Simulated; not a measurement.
All by the program, PBE, independent particles, without spin-orbit coupling, without spin polarisation; meshes and broadenings differ.

Problem. Order these by static polarisability along x, highest first.
A. SnSeS sheet (P3m1), 4.1 Å² an atom
B. Bi2Se2S sheet (P3m1), 3.0 Å² an atom
C. MoSeS sheet (P3m1), 3.1 Å² an atom
D. SnSe2 sheet (P-3m1), 4.3 Å² an atom

Solution. B (13.10 Å), C (7.98 Å), D (5.33 Å), A (4.54 Å).

For reference: SnSeS sheet, least direct gap 1.38 eV, static polarisability 4.54 Å, strongest peak along the first axis at 4.71 eV; SnSe2 sheet, least direct gap 1.12 eV, static polarisability 5.33 Å, strongest peak along the first axis at 4.44 eV; MoSeS sheet, least direct gap 1.57 eV, static polarisability 7.98 Å, strongest peak along the first axis at 2.92 eV; Bi2Se2S sheet, least direct gap 1.41 eV, static polarisability 13.10 Å, strongest peak along the first axis at 2.50 eV.

Cells made by substitution are models, which may or may not match a known phase.

Measured cost of this study's runs, whether or not they are used above (PBE, cutoff 420 eV), on shared hosts:

| run | formula | atoms | k-mesh | dense mesh | hardware | wall time |
| --- | --- | --- | --- | --- | --- | --- |
| cell relaxation | SnSeS | 3 | 8×8×1 | – | 4 threads of AMD EPYC 9R45 (Zen 5) | 7.7 s |
| SCF and bands | SnSeS | 3 | 8×8×1 | – | 4 threads of AMD EPYC 9R45 (Zen 5) | 4.5 s |
| SCF and optical response | SnSeS | 3 | 8×8×1 | 15×15×1 | 4 threads of AMD EPYC 9R45 (Zen 5) | 20 s |
| cell relaxation | SnSe2 | 3 | 9×9×1 | – | 4 threads of AMD EPYC 7R43 (Zen 3) | 21 s |
| SCF and bands | SnSe2 | 3 | 8×8×1 | – | 4 threads of AMD EPYC 7R43 (Zen 3) | 3.6 s |
| SCF and optical response | SnSe2 | 3 | 8×8×1 | 15×15×1 | 4 threads of AMD EPYC 7R43 (Zen 3) | 36 s |
| cell relaxation | MoSeS | 3 | 9×9×1 | – | 4 threads of Arm Neoverse V2 | 13 s |
| SCF and bands | MoSeS | 3 | 9×9×1 | – | 4 threads of Arm Neoverse V2 | 7.4 s |
| SCF and optical response | MoSeS | 3 | 9×9×1 | 18×18×1 | 4 threads of Arm Neoverse V2 | 86 s |
| cell relaxation | Bi2Se2S | 5 | 8×8×1 | – | 4 threads of Intel Xeon Platinum 8375C at 2.90GHz (Ice Lake) | 28 s |
| SCF and bands | Bi2Se2S | 5 | 8×8×1 | – | 4 threads of Intel Xeon Platinum 8375C at 2.90GHz (Ice Lake) | 20 s |
| SCF and optical response | Bi2Se2S | 5 | 8×8×1 | 12×12×1 | 4 threads of Intel Xeon Platinum 8375C at 2.90GHz (Ice Lake) | 2.9 min |
